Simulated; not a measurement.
# Debugging a many-body input for SnPS3 (Pc)

Aim: the G0W0 gap of SnPS3 (Pc). The first input has a fault.

Main program and level: unnamed code; G0W0 on LDA, plane waves, PAW.

## Step 1: Set-up

The structure is monoclinic, space group Pc (No. 7). The conventional cell has a = 6.513 Å, b = 7.488 Å, c = 11.310 Å, α = 90.00°, β = 124.00°, γ = 90.00°. Nearest to Sn lie 6 S at 2.88 to 3.17 Å. Nearest to Sn lie 5 S at 2.80 to 3.05 Å. Nearest to P lie 3 S at 2.01 to 2.03 Å and 1 P at 2.20 Å. Nearest to P lie 3 S at 2.02 to 2.04 Å and 1 P at 2.20 Å. Nearest to S lie 1 P at 2.02 Å and 2 Sn at 2.83 to 3.08 Å. S has 1 P at 2.02 Å and 2 Sn at 2.88 to 3.17 Å nearest. Farther neighbours and most contacts between anions are not listed.

The cell and positions come from the Crystallography Open Database and are kept as given unless a step says otherwise. The default PAW set here is soft_2. Its files were made with PBE.

## Step 2: First try

input.yaml reads:

```yaml
crystal:
  lattice:
    - [6.513, 0.0, 0.0]
    - [0.0, 7.488, 0.0]
    - [-6.3247841141, 0.0, 9.3761110691]
  atoms:
    - { symbol: Sn, position: [0.8046, 0.3856, 0.527] }
    - { symbol: Sn, position: [0.8046, 0.6144, 0.027] }
    - { symbol: Sn, position: [0.2409, 0.1245, 0.0279] }
    - { symbol: Sn, position: [0.2409, 0.8755, 0.5279] }
    - { symbol: P, position: [0.8728, 0.8608, 0.6836] }
    - { symbol: P, position: [0.8728, 0.1392, 0.1836] }
    - { symbol: P, position: [0.1266, 0.6447, 0.8174] }
    - { symbol: P, position: [0.1266, 0.3553, 0.3174] }
    - { symbol: S, position: [0.1021, 0.0517, 0.6942] }
    - { symbol: S, position: [0.1021, 0.9483, 0.1942] }
    - { symbol: S, position: [0.9025, 0.448, 0.805] }
    - { symbol: S, position: [0.9025, 0.552, 0.305] }
    - { symbol: S, position: [0.7038, 0.9462, 0.7788] }
    - { symbol: S, position: [0.7038, 0.0538, 0.2788] }
    - { symbol: S, position: [0.3652, 0.7437, 0.0149] }
    - { symbol: S, position: [0.3652, 0.2563, 0.5149] }
    - { symbol: S, position: [0.6407, 0.7511, 0.4898] }
    - { symbol: S, position: [0.6407, 0.2489, 0.9898] }
    - { symbol: S, position: [0.2859, 0.5633, 0.7147] }
    - { symbol: S, position: [0.2859, 0.4367, 0.2147] }
kpoints:
  mp_grid: { grid: [2, 2, 2] }
hamiltonian:
  xc: lda
scf:
  occupations: { method: fixed }
gw:
  n_empty_bands: 4
  ecut_chi: 40
  qp_bands: [v4, c4]
  qp_kpoints: band_edges
  screening: { model: contour_deformation }
```

Run with:

```bash
> dft run input.yaml --threads 3 --pin off --max-ram 92160MiB --backend cuda --events-out ev --progress --plain --runs-dir out --devices 1 --max-vram 13GiB
```

Numbers of over 12 decimals in the logs are rounded to 6 here.

Output:

```text
GPUs: using 1 of 1 available (devices: 1).
Engine: dft, x86_64-unknown-linux-gnu
Pseudopotentials: kind: paw
Pseudopotential: Sn, paw, valence charge 14, recommended cutoff 420 eV (normal), Sn.paw
Pseudopotential: P, paw, valence charge 5, recommended cutoff 420 eV (normal), P.paw
Pseudopotential: S, paw, valence charge 6, recommended cutoff 420 eV (normal), S.paw
Functional definition: SPW92
  exchange = slater_x
  correlation = pw_c
device memory: the entry about to start is reckoned to put 5.2 GiB on a device that reports 38.8 GiB free (of which the cap on the GPU budget leaves the run 13.0 GiB)
GPU FFT provider: cuFFT
GPU libraries: cuBLAS 13.8.2, cuFFT 12.4.0, cuSOLVER 12.3.4
Crystal: 20 atoms, lattice volume = 457.267 Å³
Basis set: ecut = 420 eV, 8927 PW (Γ)
Bands: 94, of which v1, the nominal top of the filled ones, is band 74 counted from 1 (73 counted from 0)
Symmetry: 2 space group operations
Space group: Pc (ITA 7), of the structure as read, at distance tolerance 7.7e-5 Å
k-points: 8
Non-local potential: Sn, projectors of the file, l = 0: 2, l = 1: 2, l = 2: 2, l = 3: 2
Non-local potential: P, projectors of the file, l = 0: 2, l = 1: 2, l = 2: 2
Non-local potential: S, projectors of the file, l = 0: 2, l = 1: 2, l = 2: 2
PAW form: soft (Blöchl's): semilocal exchange-correlation on the pseudo side does not see the compensation charge
PAW frozen core: Sn, regenerated for the run's functional, and the local potential with it (the file was generated under x = pbe(κ = 0.804, μ = 0.219515), c = pbe(β = 0.066725))
PAW frozen core: P, regenerated for the run's functional, and the local potential with it (the file was generated under x = pbe(κ = 0.804, μ = 0.219515), c = pbe(β = 0.066725))
PAW frozen core: S, regenerated for the run's functional, and the local potential with it (the file was generated under x = pbe(κ = 0.804, μ = 0.219515), c = pbe(β = 0.066725))
PAW one-centre angular grid: Sn, 590 points (default); XC on 64 Gauss nodes
PAW one-centre angular grid: P, 110 points (default); XC on 64 Gauss nodes
PAW one-centre angular grid: S, 110 points (default); XC on 64 Gauss nodes
Initial density: superposition of atomic densities (neutral atoms: chi_scale 0, normalization atom), corrected by the library's trained network
Initial wavefunctions: pseudopotential atomic-orbital guess
GPU buffer pool allocated for 194400 grid points (all kernels)
GPU transforms: local potential and band sums: pruned to the plane-wave sphere, on 45×54×75
Functional: x = slater, c = lda
SCF iter   1: F=—  HF=-36863.525001 eV  |F-HF|=—  |Δ(HF+E_count)|=         —  Δρ=5.96e-3  dr2=1.69e-1  ethr=1.77e-3  ⟨swp⟩=5.9  Hψ=2974  notcnv=0  defer=142
preconditioner: auto → Resta (q_TF=auto, 2.261 Å⁻¹)  ε∞=3.5  [insulator: Δε(μ)=1.756 eV  Ē_g=13.277 eV  n_scr=94 (ndim 8)  ℏωp=21.1 eV  f_vac=0.009  ε∞_Penn≈3.5]
SCF iter   2: F=—  HF=-36863.471126 eV  |F-HF|=—  |Δ(HF+E_count)|=   5.39e-2  Δρ=2.90e-3  dr2=2.97e-2  ethr=1.14e-4  ⟨swp⟩=2.6  Hψ=1200  notcnv=0  defer=144
SCF iter   3: F=—  HF=-36863.463818 eV  |F-HF|=—  |Δ(HF+E_count)|=   7.31e-3  Δρ=7.47e-4  dr2=2.59e-3  ethr=2.01e-5  ⟨swp⟩=2.5  Hψ=1253  notcnv=0  defer=144
SCF iter   4: F=—  HF=-36863.463274 eV  |F-HF|=—  |Δ(HF+E_count)|=   5.45e-4  Δρ=2.09e-4  dr2=2.42e-4  ethr=1.75e-6  ⟨swp⟩=2.0  Hψ=1235  notcnv=0  defer=144
SCF iter   5: F=—  HF=-36863.463282 eV  |F-HF|=—  |Δ(HF+E_count)|=   7.95e-6  Δρ=5.48e-5  dr2=2.65e-5  ethr=1.64e-7  ⟨swp⟩=2.2  Hψ=1089  notcnv=0  defer=144
SCF iter   6: F=—  HF=-36863.463283 eV  |F-HF|=—  |Δ(HF+E_count)|=   1.68e-6  Δρ=2.48e-5  dr2=6.11e-6  ethr=1.79e-8  ⟨swp⟩=2.8  Hψ=1390  notcnv=0  defer=143
SCF iter   7: F=—  HF=-36863.463283 eV  |F-HF|=—  |Δ(HF+E_count)|=   6.17e-7  Δρ=6.66e-6  dr2=4.03e-7  ethr=4.13e-9  ⟨swp⟩=3.0  Hψ=1452  notcnv=0  defer=143
[...]
k-point 0: bands = [... 70 lower, 5.1862, 5.2936, 5.3506, 5.4654, 7.6553, 7.8639, 8.2449, 8.2652, ... 16 higher]
  k-point 1: bands = [... 70 lower, 5.1485, 5.1485, 5.3150, 5.3150, 8.0775, 8.0775, 8.2832, 8.2832, ... 16 higher]
  k-point 2: bands = [... 70 lower, 5.1759, 5.3137, 5.5873, 5.6096, 7.8122, 7.9965, 8.3448, 8.4449, ... 16 higher]
  k-point 7: bands = [... 70 lower, 5.0400, 5.0400, 5.3505, 5.3505, 8.1421, 8.1421, 8.4363, 8.4363, ... 16 higher]
--- G₀W₀: contour deformation, 5 samples at zero and on the imaginary axis and 1 off it, 8 q-points, 4 empty bands' worth ---
  eigenvalues of the whole cell's RPA ε∞ on this k-mesh (on a slab, of 1 + 4πα/V) = 3.9217, 4.6633, 5.6252; static W/v taken at q = 0 is 0.214781
  gw.qp_kpoints: band_edges: 8 of 8 stored k-points solved, in 1 pass; an edge of the gap read off the rows below is read off those points alone
  `?` marks the rows in doubt; gw_qp.tsv's column doubts and the gw_qp event give each row's grounds
    ik  band        ε_KS         Σx   Σc(E_QP)       V_xc       Z   E_QP_lin       E_QP  E_QP is
     0    71      5.1862   -17.8050     2.3112   -15.2646  0.7477     4.9546     4.9570  root
     0    72      5.2936   -17.1769     2.0338   -15.3437  0.7613     5.4927     5.4942  root
     0    73      5.3506   -17.3477     2.1686   -15.1972  0.7510     5.3686     5.3686  root
     0    74      5.4654   -16.9076     1.9155   -15.3980  0.7667     5.8657     5.8713  root
     0    75      7.6553    -8.4499    -1.8865   -12.8028  0.8132    10.3900    10.1218  root ?
     0    76      7.8639    -8.7288    -1.8442   -13.0047  0.8148    10.5623    10.2957  root ?
     0    77      8.2449    -8.5938    -1.8860   -13.0343  0.8191    11.1137    10.7994  root ?
     0    78      8.2652    -8.7667    -1.9615   -13.4198  0.8258    11.2926    10.9568  root ?
     1    71      5.1485   -17.5261     2.1826   -15.3222  0.7506     5.1270     5.1271  root
     1    72      5.1485   -17.5261     2.1826   -15.3222  0.7506     5.1270     5.1271  root
     1    73      5.3150   -17.3300     2.1176   -15.2892  0.7532     5.3916     5.3919  root
     1    74      5.3150   -17.3300     2.1176   -15.2892  0.7532     5.3916     5.3919  root
     1    75      8.0775    -8.5411    -1.8931   -12.9815  0.8184    10.9285    10.6249  root ?
     1    76      8.0775    -8.5411    -1.8931   -12.9815  0.8184    10.9285    10.6249  root ?
     1    77      8.2832    -8.9146    -1.9178   -13.4746  0.8236    11.2524    10.9255  root ?
     1    78      8.2832    -8.9146    -1.9178   -13.4746  0.8236    11.2524    10.9255  root ?
     2    71      5.1759   -17.4080     2.1483   -15.3145  0.7547     5.2306     5.2307  root
     2    72      5.3137   -17.4232     2.1271   -15.3837  0.7567     5.4010     5.4013  root
     2    73      5.5873   -16.8957     1.8597   -15.5100  0.7735     6.0540     6.0612  root
     2    74      5.6096   -17.0894     1.9159   -15.5948  0.7686     6.0249     6.0308  root
     2    75      7.8122    -8.3432    -1.8546   -12.6615  0.8180    10.5502    10.2758  root ?
     2    76      7.9965    -8.4776    -1.9218   -12.8507  0.8125    10.7346    10.4479  root ?
     2    77      8.3448    -9.0400    -1.9804   -13.6082  0.8147    11.2620    10.9326  root ?
     2    78      8.4449    -9.2119    -2.0133   -13.8529  0.8157    11.4142    11.0726  root ?
     3    71      5.1126   -17.5398     2.2684   -15.1610  0.7446     5.0016     5.0022  root
     3    72      5.1126   -17.5398     2.2684   -15.1610  0.7446     5.0016     5.0022  root
[...]
3    75      8.0480    -8.6929    -1.9221   -13.1554  0.8179    10.8897    10.5885  root ?
     3    76      8.0480    -8.6929    -1.9221   -13.1554  0.8179    10.8897    10.5885  root ?
[...]
6    74      5.4553   -16.8382     1.9224   -15.3059  0.7689     5.8402     5.8454  root
[...]
6    78      8.2069    -8.2369    -1.9177   -12.7003  0.8177    11.0708    10.7526  root ?
     7    71      5.0400   -17.5576     2.3343   -15.0688  0.7397     4.8843     4.8854  root
     7    72      5.0400   -17.5576     2.3343   -15.0688  0.7397     4.8843     4.8854  root
     7    73      5.3505   -17.0726     2.0233   -15.2320  0.7629     5.5319     5.5332  root
     7    74      5.3505   -17.0726     2.0233   -15.2320  0.7629     5.5319     5.5332  root
     7    75      8.1421    -8.8081    -1.9030   -13.1023  0.8094    10.8128    10.5334  root ?
     7    76      8.1421    -8.8081    -1.9030   -13.1023  0.8094    10.8128    10.5334  root ?
     7    77      8.4363    -8.5844    -1.9678   -13.2223  0.8198    11.4391    11.1064  root ?
     7    78      8.4363    -8.5844    -1.9678   -13.2223  0.8198    11.4391    11.1064  root ?
[key lines of the parts left out:]
SCF converged after 8 iterations
Free energy (F): -36863.463283 eV
Fermi energy:    5.609599 eV
```

Run time: 9.3 s. Hardware: 1 × NVIDIA H100 80GB HBM3 (shared by 6 runs) with 3 threads of AMD EPYC 7R13 (Zen 3), shared host; peak memory 1.3 GiB; 13 s of CPU time.

Q: What is the fault?

The run ended normally, though the input holds a fault or crude settings.

The fault: four empty bands in G0W0. The sums over empty states are cut off almost at the gap, so screening and correlation are far from complete.

It printed a gap of 3.66 eV, which is an artefact of the settings.

## Step 3: A better input

G0W0 replaces the xc potential by the self-energy, built once from these orbitals. Only a window of levels is corrected, while the sums run over the empty bands that the input names.

Changes to input.yaml since step 2:

```diff
@@ -27,3 +27,3 @@
 kpoints:
-  mp_grid: { grid: [2, 2, 2] }
+  mp_grid: { grid: [4, 2, 2] }
 hamiltonian:
@@ -33,4 +33,4 @@
 gw:
-  n_empty_bands: 4
-  ecut_chi: 40
+  n_empty_bands: 634
+  ecut_chi: 72
   qp_bands: [v4, c4]
```

Output:

```text
GPUs: using 1 of 1 available (devices: 1).
[...]
GPU FFT provider: cuFFT
GPU libraries: cuBLAS 13.8.2, cuFFT 12.4.0, cuSOLVER 12.3.4
Crystal: 20 atoms, lattice volume = 457.267 Å³
Basis set: ecut = 420 eV, 8927 PW (Γ)
Bands: 94, of which v1, the nominal top of the filled ones, is band 74 counted from 1 (73 counted from 0)
[... 1 set-up line as in the run before ...]
[...]
k-points: 12 of 16 (time reversal used)
[...]
GPU buffer pool allocated for 194400 grid points (all kernels)
[...]
SCF iter   1: F=—  HF=-36863.598261 eV  |F-HF|=—  |Δ(HF+E_count)|=         —  Δρ=6.01e-3  dr2=1.74e-1  ethr=1.77e-3  ⟨swp⟩=5.9  Hψ=4460  notcnv=0  defer=214
[...]
SCF iter   8: F=-36863.535646 eV  HF=-36863.535646 eV  |F-HF|=5.16e-8  |Δ(HF+E_count)|=   1.48e-8  Δρ=2.86e-6  dr2=6.96e-8  ethr=6.76e-11  ⟨swp⟩=15.1  Hψ=6397  notcnv=0
SCF 1 converged in 8 iterations: F = -36863.535646 eV  dr2 = 6.96e-8
[...]
0    71      5.1811   -17.7715     2.3197   -15.2655  0.7372     4.9942     4.9948  root
     0    72      5.2915   -17.1529     1.7198   -15.3453  0.7472     5.2035     5.2037  root
     0    73      5.3480   -17.2892     1.9607   -15.1981  0.7428     5.2173     5.2176  root
     0    74      5.4643   -16.8856     1.4488   -15.3991  0.7514     5.4266     5.4266  root
     0    75      7.6549    -8.4780    -3.6592   -12.8026  0.7726     8.3269     8.3203  root
     0    76      7.8637    -8.7558    -3.5953   -13.0056  0.7730     8.5246     8.5181  root
     0    77      8.2453    -8.6146    -3.7338   -13.0354  0.7702     8.9403     8.9324  root
     0    78      8.2636    -8.8075    -3.8922   -13.4222  0.7693     8.9948     8.9861  root
[...]
11    75      8.1412    -8.8714    -3.5983   -13.1022  0.7708     8.7802     8.7737  root
    11    76      8.1412    -8.8714    -3.5983   -13.1022  0.7708     8.7802     8.7737  root
    11    77      8.4354    -8.6294    -3.8877   -13.2215  0.7657     9.1489     9.1398  root
    11    78      8.4354    -8.6294    -3.8877   -13.2215  0.7657     9.1489     9.1398  root
[key lines of the parts left out:]
SCF converged after 8 iterations
Free energy (F): -36863.535646 eV
Fermi energy:    5.609683 eV
```

Run time: 1.9 min. Hardware: 1 × NVIDIA H100 80GB HBM3 (shared by 6 runs) with 3 threads; peak memory 3.3 GiB.

Numbers from this step:

- bands summed: 708
- RPA ε∞ on this mesh (eigenvalues): 8.060, 8.774, 9.282
- plane waves in the screening matrix: 633
- q-points in the mesh: 16
- G0W0 gap on the mesh: 2.449 eV
- k of the valence top: 0.25, -0.5, -0.5
- k of the conduction bottom: -0.5, 0, 0
- starting gap on the mesh: 1.799 eV
- Z at the valence top: 0.7535
- Z at the conduction bottom: 0.7754
- least direct G0W0 gap on the computed points: 2.594 eV

The gap on the mesh goes from 1.80 eV to 2.45 eV, a correction of +0.65 eV. Between the two edge states, bare exchange in place of the xc potential would open the gap by 5.50 eV, and correlation takes back 4.85 eV.

## Step 4: What came out

| Item | Value |
| --- | --- |
| first try | converged after 9.3 s |
| better run | G0W0 gap on the mesh 2.45 eV (4×2×2 mesh, 634 empty bands, screening to 72 eV) |

The second run differs in: mesh, empty bands and screening cutoff (eV). Bands and cutoff are finite, so the gap is not at the basis limit. The miss can reach some tenths of an eV and take either sign; the mesh is an error of its own. The 4×2×2 mesh is coarse for this cell (its supercell is 15 Å along the shortest edge). The RPA ε∞ on it, from the LDA start, is 8.06, 8.77 and 9.28; such meshes misread the long-range screening, most where the gap is narrow. The many-body steps are scalar-relativistic: spin-orbit coupling is not in them.

[Paths, hosts, dates, memory and timing lines, banners, echoed tables and standing remarks are left out of the program output.]

[Logs are printed without paths, hosts, clocks, repeated set-up lines and the standing remarks that a program may print on its own settings, such as how far it seeks lower states.]

[Runs of the session that timed out or met a known fault of the program may be left out.]

[Cells called generated may have been cut or substituted from an entry of the Crystallography Open Database or the Materials Project.]

[Hosts, paths, dates, database ids (printed as entryN), source tags and the programs' standing remarks are cut or masked in the printed files.]
